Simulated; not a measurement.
**CeIn5Ir (P4/mmm): phonon-mediated transition temperature**

Aim: the phonon-mediated transition temperature of CeIn5Ir (P4/mmm) at ambient pressure, over a range of μ*. The cell shown first is a relaxed one, from steps not shown here.

Method: DFT PBEsol, scalar-relativistic, plane waves, PAW, the trivalent lanthanide norm-conserving with 4f in the core; PAW set nc+soft_1.

**1. The cell after earlier relaxation steps**

It takes space group P4/mmm (No. 123, tetragonal). The conventional cell has a = 4.656 Å, b = 4.656 Å, c = 7.549 Å, α = 90.00°, β = 90.00°, γ = 90.00°. Nearest to Ce lie 12 In at 3.28 to 3.29 Å. Nearest to In lie 2 Ir at 2.75 Å and 7 In at 2.94 to 3.29 Å and 2 Ce at 3.28 Å. Nearest to In lie 8 In at 3.28 Å and 4 Ce at 3.29 Å. Nearest to Ir lie 8 In at 2.75 Å. Farther neighbours are not listed.

**2. Resistivity: q 2×2×1, k 6×6×3, scattering 8×8×8**

The run that gives the couplings also evaluates McMillan's and Allen and Dynes's formulas and, where asked, the Eliashberg equations, over a range of μ*.

Contents of input.yaml:

```yaml
crystal:
  lattice:
    - [4.6557828043, 0.0, 0.0]
    - [0.0, 4.6557828043, 0.0]
    - [0.0, 0.0, 7.5494773801]
  atoms:
    - { symbol: Ce, position: [0.0, 0.0, 0.0] }
    - { symbol: In, position: [0.5, 0.0, 0.6947459557] }
    - { symbol: In, position: [0.0, 0.5, 0.6947459557] }
    - { symbol: In, position: [0.5, 0.5, 0.0] }
    - { symbol: In, position: [0.0, 0.5, 0.3052540443] }
    - { symbol: In, position: [0.5, 0.0, 0.3052540443] }
    - { symbol: Ir, position: [0.0, 0.0, 0.5] }
kpoints:
  mp_grid: { grid: [6, 6, 3] }
hamiltonian:
  xc: pbesol
  pseudopotentials:
    kind: paw
    paw:
      Ce: "pseudopotentials/pbe/nc/lanthanide_3plus/Ce.nc.paw"
      folder: soft_1
    xc_functional: pbe
scf:
  occupations: { method: methfessel_paxton, width: 0.2 }
output:
  eigenvalues: true
phonons:
  method: dfpt
  qmesh: [2, 2, 1]
  temperatures: { t_max: 1000, t_step: 50 }
  qpath:
    path:
      - [[0.0, 0.0, 0.0], [0.0, 0.5, 0.0], [0.5, 0.5, 0.0], [0.0, 0.0, 0.0], [0.0, 0.0, 0.5], [0.0, 0.5, 0.5], [0.5, 0.5, 0.5], [0.0, 0.0, 0.5]]
      - [[0.0, 0.5, 0.0], [0.0, 0.5, 0.5]]
      - [[0.5, 0.5, 0.0], [0.5, 0.5, 0.5]]
    npoints: 10
  electrical_resistivity:
    mesh: [8, 8, 8]
    temperatures: [20.0, 50.0, 80.0, 100.0, 150.0, 200.0, 273.0, 300.0, 400.0, 500.0, 600.0, 800.0]
  superconductivity: { mesh: [8, 8, 8] }
```

The run is started by

```
$ dft run input.yaml --threads 8 --pin off --max-ram 20480MiB --backend cpu --events-out ev --progress --plain --runs-dir out
```

Numbers of over 12 decimals in the logs are rounded to 6 here.

The log of the run:

```text
Ce: read from a norm-conserving record beside PAW files; such a site has no one-centre terms, and under a hybrid no exact exchange with its core (scaled_semilocal), whatever hamiltonian.pseudopotentials.frozen_core_exchange says
Engine: dft, aarch64-unknown-linux-gnu
Pseudopotentials: kind: paw
Pseudopotential: Ce, nc, valence charge 11, recommended cutoff 653.07327 eV (normal), <dir>
Pseudopotential: In, paw, valence charge 13, recommended cutoff 420 eV (normal), soft_1/In.paw
Pseudopotential: Ir, paw, valence charge 17, recommended cutoff 420 eV (normal), soft_1/Ir.paw
Functional definition: PBEsol
  exchange = pbesol_x
  correlation = pbesol_c
Crystal: 7 atoms, lattice volume = 163.645 Å³
Basis set: ecut = 653.07327 eV, 6187 PW (Γ), exchange–correlation on 80×80×128 points (8 copies of the dense FFT grid, shifted against one another)
Bands: 56, of which v1, the nominal top of the filled ones, is band 47 counted from 1 (46 counted from 0)
Symmetry: 16 space group operations
k-points: 20 of 108
Non-local potential: Ce, projectors of the file, l = 0: 2, l = 1: 2, l = 2: 2, l = 3: 1
Non-local potential: In, projectors of the file, l = 0: 2, l = 1: 2, l = 2: 2, l = 3: 1
Non-local potential: Ir, projectors of the file, l = 0: 3, l = 1: 2, l = 2: 2, l = 3: 1
PAW form: soft (Blöchl's): semilocal exchange-correlation on the pseudo side does not see the compensation charge
PAW frozen core: In, regenerated for the run's functional, and the local potential with it (the file was generated under x = pbe(κ = 0.804, μ = 0.219515), c = pbe(β = 0.066725))
PAW frozen core: Ir, regenerated for the run's functional, and the local potential with it (the file was generated under x = pbe(κ = 0.804, μ = 0.219515), c = pbe(β = 0.066725))
PAW one-centre angular grid: In, 590 points (default); XC on 64 Gauss nodes
PAW one-centre angular grid: Ir, 590 points (default); XC on 64 Gauss nodes
Initial density: superposition of atomic densities (chi_scale 0.1, normalization cell, long waves kept (reshape's long-wave potential 0.10 eV rms))
Initial wavefunctions: pseudopotential atomic-orbital guess
Functional: x = pbesol(κ = 0.804, μ = 0.123457), c = pbesol(β = 0.046)
SCF iter   1: F=—  HF=-40407.942704 eV  |F-HF|=—  |Δ(HF+E_count)|=         —  Δρ=8.80e-2  dr2=6.50e1  ethr=3.10e-3  ⟨swp⟩=6.8  Hψ=4121  notcnv=0
preconditioner: auto → Kerker (q_TF=auto, 2.483 Å⁻¹)  [metal: Δε(μ)=0.042 eV  Ē_g=12.836 eV  σ=0.200 eV  W_gap=0.18  n_scr=36 (ndim 8)  ℏωp=26.4 eV  f_vac=0.000  D(μ)=5.81/eV (n_scr^D=46)]
SCF iter   2: F=—  HF=-40403.526233 eV  |F-HF|=—  |Δ(HF+E_count)|=    4.42e0  S|Δr|=    0.00e0  Δρ=4.23e-2  dr2=1.65e1  ethr=3.10e-3  ⟨swp⟩=4.0  Hψ=2462  notcnv=0  defer=45
SCF iter   3: F=—  HF=-40401.816857 eV  |F-HF|=—  |Δ(HF+E_count)|=    1.71e0  S|Δr|=    0.00e0  Δρ=1.39e-2  dr2=2.51e0  ethr=3.10e-3  ⟨swp⟩=3.1  Hψ=1587  notcnv=0  defer=46
SCF iter   4: F=—  HF=-40401.445846 eV  |F-HF|=—  |Δ(HF+E_count)|=   3.71e-1  S|Δr|=    0.00e0  Δρ=4.05e-3  dr2=1.26e-1  ethr=2.70e-3  ⟨swp⟩=2.9  Hψ=1482  notcnv=0  defer=45
SCF iter   5: F=—  HF=-40401.424870 eV  |F-HF|=—  |Δ(HF+E_count)|=   2.10e-2  S|Δr|=    0.00e0  Δρ=1.69e-3  dr2=9.01e-3  ethr=1.36e-4  ⟨swp⟩=2.0  Hψ=1280  notcnv=0  defer=44
SCF iter   6: F=—  HF=-40401.423657 eV  |F-HF|=—  |Δ(HF+E_count)|=   1.21e-3  S|Δr|=    0.00e0  Δρ=5.90e-4  dr2=1.11e-3  ethr=9.69e-6  ⟨swp⟩=2.0  Hψ=1321  notcnv=0  defer=44
SCF iter   7: F=—  HF=-40401.423692 eV  |F-HF|=—  |Δ(HF+E_count)|=   3.52e-5  S|Δr|=    0.00e0  Δρ=2.91e-4  dr2=4.83e-4  ethr=1.19e-6  ⟨swp⟩=2.0  Hψ=1844  notcnv=0  defer=44
SCF iter   8: F=—  HF=-40401.423686 eV  |F-HF|=—  |Δ(HF+E_count)|=   6.42e-6  S|Δr|=    0.00e0  Δρ=8.15e-5  dr2=3.66e-5  ethr=5.20e-7  ⟨swp⟩=2.2  Hψ=1358  notcnv=0  defer=44
SCF iter   9: F=—  HF=-40401.423687 eV  |F-HF|=—  |Δ(HF+E_count)|=   1.55e-6  S|Δr|=    0.00e0  Δρ=2.73e-5  dr2=2.50e-6  ethr=3.93e-8  ⟨swp⟩=2.0  Hψ=1343  notcnv=0  defer=44
SCF iter  10: F=—  HF=-40401.423665 eV  |F-HF|=—  |Δ(HF+E_count)|=   2.20e-5  S|Δr|=    0.00e0  Δρ=1.06e-5  dr2=2.31e-7  ethr=2.69e-9  ⟨swp⟩=2.0  Hψ=1946  notcnv=0  defer=44
[...]
SCF 1 converged in 15 iterations: F = -40401.423665 eV  dr2 = 1.60e-12
  greatest PAW one-centre occupation: 1.000 electrons in one spin orbital (limit 2), on the Ir atom at site 6 (counted from 0), in its partial waves of l = 0
phonons: the bands overlap, so this run is a metal and interpolates without the dipole-dipole term. If the crystal is really an insulator or semiconductor, its LO-TO splitting is missing
NSCF: frozen V_eff on 20 k-points
WARN: eigensolver did not converge (k=3): 1 band(s) unlocked after 20 sweeps at ethr=1.21e-12 eV (storage-precision floor; scheduled 1.00e-12 eV) (lowest unlocked band 55, counted from 0; max residual 1.29e-5 eV among the unlocked bands, 1.29e-5 eV over every band; other slots of this pass that fall short are told together in one closing line; warning suppressed until the next SCF loop or pass starts)
NSCF: frozen V_eff on 32 k-points
DFPT response loops at q = (0, 0, 0) (fractional): preconditioner auto → Kerker (q_TF=auto, 2.483 Å⁻¹) (partly filled bands, converged f_vac=0.009); β = 1.00, the filter's whole step (`scf.mixing.beta` (0.50) is not read by the response loops under this deck's `scf.mixing.preconditioner`; to damp them name `kerker` or `kerker_dos`, under which they read `scf.mixing.beta`, and type it under 1.00, their step now; both keys bind the ground state too); Broyden in place of MSR1
NSCF: frozen V_eff on 64 k-points
DFPT response loops at q = (0, -0.5, 0) (fractional): mixed as the last ones told, above
NSCF: frozen V_eff on 64 k-points
DFPT response loops at q = (-0.5, -0.5, 0) (fractional): mixed as the last ones told, above
[...]
SCF iter   6: F=—  HF=-40401.423657 eV  |F-HF|=—  |Δ(HF+E_count)|=   1.21e-3  S|Δr|=    0.00e0  Δρ=5.90e-4  dr2=1.11e-3  ethr=9.69e-6  ⟨swp⟩=2.0  Hψ=1321  notcnv=0  defer=44
SCF iter   7: F=—  HF=-40401.423692 eV  |F-HF|=—  |Δ(HF+E_count)|=   3.52e-5  S|Δr|=    0.00e0  Δρ=2.91e-4  dr2=4.83e-4  ethr=1.19e-6  ⟨swp⟩=2.0  Hψ=1844  notcnv=0  defer=44
SCF iter   8: F=—  HF=-40401.423686 eV  |F-HF|=—  |Δ(HF+E_count)|=   6.42e-6  S|Δr|=    0.00e0  Δρ=8.15e-5  dr2=3.66e-5  ethr=5.20e-7  ⟨swp⟩=2.2  Hψ=1358  notcnv=0  defer=44
SCF iter   9: F=—  HF=-40401.423687 eV  |F-HF|=—  |Δ(HF+E_count)|=   1.55e-6  S|Δr|=    0.00e0  Δρ=2.73e-5  dr2=2.50e-6  ethr=3.93e-8  ⟨swp⟩=2.0  Hψ=1343  notcnv=0  defer=44
[...]
600.00      3.3823e1              no      3.1492e1      3.1492e1      3.8484e1        3.4222e1          3.3232e1
    800.00      4.5187e1              no      4.1886e1      4.1886e1      5.1791e1        4.5828e1          4.4401e1
  mean free path at 20 K (of a tensor a third of its trace): 2553 nm by what each carries, 2032 by the Fermi surface alone
  Hall coefficient in a weak field at 20 K (a third of the trace): 4.177e-12 m³/C (how far it moves between the two finest meshes is not known); by each state's relaxation time: 5.277e-12 m³/C; by a constant relaxation time: -4.671e-11 m³/C
  mean free path at 50 K (of a tensor a third of its trace): 162 nm by what each carries, 140 by the Fermi surface alone
  Hall coefficient in a weak field at 50 K (a third of the trace): 1.565e-11 m³/C (how far it moves between the two finest meshes is not known); by each state's relaxation time: 5.985e-12 m³/C; by a constant relaxation time: -4.797e-11 m³/C
  mean free path at 80 K (of a tensor a third of its trace): 65.3 nm by what each carries, 59.0 by the Fermi surface alone
  Hall coefficient in a weak field at 80 K (a third of the trace): 1.216e-11 m³/C (how far it moves between the two finest meshes is not known); by each state's relaxation time: -2.757e-12 m³/C; by a constant relaxation time: -4.892e-11 m³/C
  mean free path at 100 K (of a tensor a third of its trace): 46.5 nm by what each carries, 42.5 by the Fermi surface alone
  Hall coefficient in a weak field at 100 K (a third of the trace): 1.074e-11 m³/C (how far it moves between the two finest meshes is not known); by each state's relaxation time: -5.216e-12 m³/C; by a constant relaxation time: -4.922e-11 m³/C
  mean free path at 150 K (of a tensor a third of its trace): 27.4 nm by what each carries, 25.4 by the Fermi surface alone
  Hall coefficient in a weak field at 150 K (a third of the trace): 1.010e-11 m³/C (how far it moves between the two finest meshes is not known); by each state's relaxation time: -6.583e-12 m³/C; by a constant relaxation time: -4.889e-11 m³/C
  mean free path at 200 K (of a tensor a third of its trace): 19.7 nm by what each carries, 18.2 by the Fermi surface alone
  Hall coefficient in a weak field at 200 K (a third of the trace): 1.145e-11 m³/C (how far it moves between the two finest meshes is not known); by each state's relaxation time: -5.406e-12 m³/C; by a constant relaxation time: -4.771e-11 m³/C
  mean free path at 273 K (of a tensor a third of its trace): 14.0 nm by what each carries, 13.0 by the Fermi surface alone
  Hall coefficient in a weak field at 273 K (a third of the trace): 1.384e-11 m³/C (how far it moves between the two finest meshes is not known); by each state's relaxation time: -3.107e-12 m³/C; by a constant relaxation time: -4.583e-11 m³/C
  mean free path at 300 K (of a tensor a third of its trace): 12.7 nm by what each carries, 11.8 by the Fermi surface alone
  Hall coefficient in a weak field at 300 K (a third of the trace): 1.452e-11 m³/C (how far it moves between the two finest meshes is not known); by each state's relaxation time: -2.460e-12 m³/C; by a constant relaxation time: -4.530e-11 m³/C
  mean free path at 400 K (of a tensor a third of its trace): 9.44 nm by what each carries, 8.73 by the Fermi surface alone
  Hall coefficient in a weak field at 400 K (a third of the trace): 1.556e-11 m³/C (how far it moves between the two finest meshes is not known); by each state's relaxation time: -1.481e-12 m³/C; by a constant relaxation time: -4.459e-11 m³/C
  mean free path at 500 K (of a tensor a third of its trace): 7.54 nm by what each carries, 6.96 by the Fermi surface alone
  Hall coefficient in a weak field at 500 K (a third of the trace): 1.457e-11 m³/C (how far it moves between the two finest meshes is not known); by each state's relaxation time: -2.480e-12 m³/C; by a constant relaxation time: -4.580e-11 m³/C
  mean free path at 600 K (of a tensor a third of its trace): 6.28 nm by what each carries, 5.80 by the Fermi surface alone
  Hall coefficient in a weak field at 600 K (a third of the trace): 1.216e-11 m³/C (how far it moves between the two finest meshes is not known); by each state's relaxation time: -4.861e-12 m³/C; by a constant relaxation time: -4.832e-11 m³/C
  mean free path at 800 K (of a tensor a third of its trace): 4.71 nm by what each carries, 4.34 by the Fermi surface alone
  Hall coefficient in a weak field at 800 K (a third of the trace): 6.202e-12 m³/C (how far it moves between the two finest meshes is not known); by each state's relaxation time: -1.061e-11 m³/C; by a constant relaxation time: -5.481e-11 m³/C
  the resistivity times a path that all electrons share, by the Fermi surface of the deck's mesh alone (a third of the trace): 1.951e-15 Ω·m²
  not converged in the mesh (λ; λ_tr; the resistivity at 20 K by 92.13 %; the resistivity at 50 K by 83.90 %; the resistivity at 80 K by 80.98 %; the resistivity at 100 K by 79.92 %; the resistivity at 150 K by 77.50 %; the resistivity at 200 K by 75.22 %; the resistivity at 273 K by 72.60 %; the resistivity at 300 K by 71.84 %; the resistivity at 400 K by 69.61 %; the resistivity at 500 K by 67.77 %; the resistivity [...]
  vibrations of 4 cells: unjudged by the run; compare a larger repeat
  the changes of the potential over all sites missed a rigid shift's by 0.00 % (the site terms' by 0.09 %)
  at the force constants' own smearing the fine mesh and the k-points of their solves give squared frequencies that differ by 9.4 % of the larger at the most, at (-0.5, -0.5, 0)
--- Superconductivity: potentials and phonons of a 2×2×1 supercell ---
           mesh         λ    ħω_log (meV)  μ* declared at (meV)
          8×8×8    0.2755          10.993               12.945
          4×4×4    0.4086          10.949               12.930
  λ by the species' shares of the modes' patterns: Ce 0.0408, In 0.1923, Ir 0.0424
  with the Fermi level up to 23.4 meV (the hardest mode) off, states and modes as they are: density of states 1.0641 to 1.1003 /eV of one spin and cell, λ 0.2739 to 0.2854
  transition temperature on the deck's mesh (K), isotropic and anisotropic, restricted to the Fermi surface (FSR) and over the full bandwidth (FBW), and the last with the density of states resolved in a narrower window:
        μ*   McMillan   Allen–Dynes      iso. FSR      iso. FBW    aniso. FSR    aniso. FBW  narrow window
      0.08      0.072         0.073    none_found    none_found    none_found    none_found     none_found
      0.10      0.025         0.025    none_found    none_found    none_found    none_found     none_found
      0.12      0.006         0.006    none_found    none_found    none_found    none_found     none_found
      0.13      0.002         0.002    none_found    none_found    none_found    none_found     none_found
      0.14      0.001         0.001    none_found    none_found    none_found    none_found     none_found
      0.16      0.000         0.000    none_found    none_found    none_found    none_found     none_found
      0.20      0.000         0.000    none_found    none_found    none_found    none_found     none_found
  none_found: no transition down to 0.1 K
  isotope coefficients −∂ln Tc/∂ln M under μ* = 0.13, the force constants as they are, of the isotropic transitions restricted to the Fermi surface and over the full bandwidth: Ce - and -, In - and -, Ir - and -
  not converged in the mesh (λ, the transition temperature): between neighbouring meshes, the two finest first, λ moves by 48.31 % and the anisotropic transition temperature over the full bandwidth at μ* = 0.13 by (not known); converged means that the two finest part by at most 2.00 % and 5.00 %
  vibrations of 4 cells: unjudged by the run; compare a larger repeat
  the changes of the potential over all sites missed a rigid shift's by 0.00 % (the site terms' by 0.09 %)
  at the force constants' own smearing the fine mesh and the k-points of their solves give squared frequencies that differ by 9.4 % of the larger at the most, at (-0.5, -0.5, 0)
[key lines of the parts left out:]
SCF converged after 15 iterations
Free energy (F): -40401.423665 eV
Fermi energy:    12.931611 eV
```

The job ended after 16 min (8 threads of Arm Neoverse V1, shared host; peak memory 6.4 GiB).

The files freeze the 4f shell of Ce into the core, so its moment is left out.

This step gave:

```
volume per atom                                                                : 23.38 Å³/atom
metallic on mesh                                                               : yes
gap on the k-mesh                                                              : 0 eV
zero point energy                                                              : 0.1442 eV/cell
share of imaginary modes in the plain interpolation between solved wavevectors : 0
highest frequency, solved or plainly interpolated                              : 188.0 cm⁻¹
Debye temperature (second moment)                                              : 220 K
resistivity at 300 K                                                           : 16.64 μΩ cm, mean of the axes
coupling constant λ                                                            : 0.2755
density of states at the Fermi level                                           : 1.07 states/eV a spin and cell
log mean phonon energy ħω_log                                                  : 10.99 meV
transport coupling constant λ_tr                                               : 0.2853, 0.2853, 0.2747 (xx, yy, zz)
Drude plasma energy                                                            : 4.702, 4.702, 4.227 eV (xx, yy, zz)
resistivity times mean free path                                               : 18.9, 18.9, 20.73 × 10⁻¹⁶ Ω m² (xx, yy, zz)
second-moment phonon energy ħω₂                                                : 12.95 meV
```

An empty cell: under 1 mK by a formula, or no transition down to the floor of the Eliashberg search. Transition temperatures:

```
  μ*  McMillan Tc (K)  Allen–Dynes Tc (K)
0.08           0.0721              0.0728
 0.1           0.0245              0.0247
0.12          0.00574             0.00578
0.13          0.00226             0.00227
0.14                -                   -
0.16                -                   -
 0.2                -                   -
```

(Part 1 of 2 ends here.)

[Logs are printed without paths, hosts, clocks, repeated set-up lines and the standing remarks that a program may print on its own settings, such as how far it seeks lower states.]

[Hosts, paths, dates, database ids (printed as entryN), source tags and the programs' standing remarks are cut or masked in the printed files.]
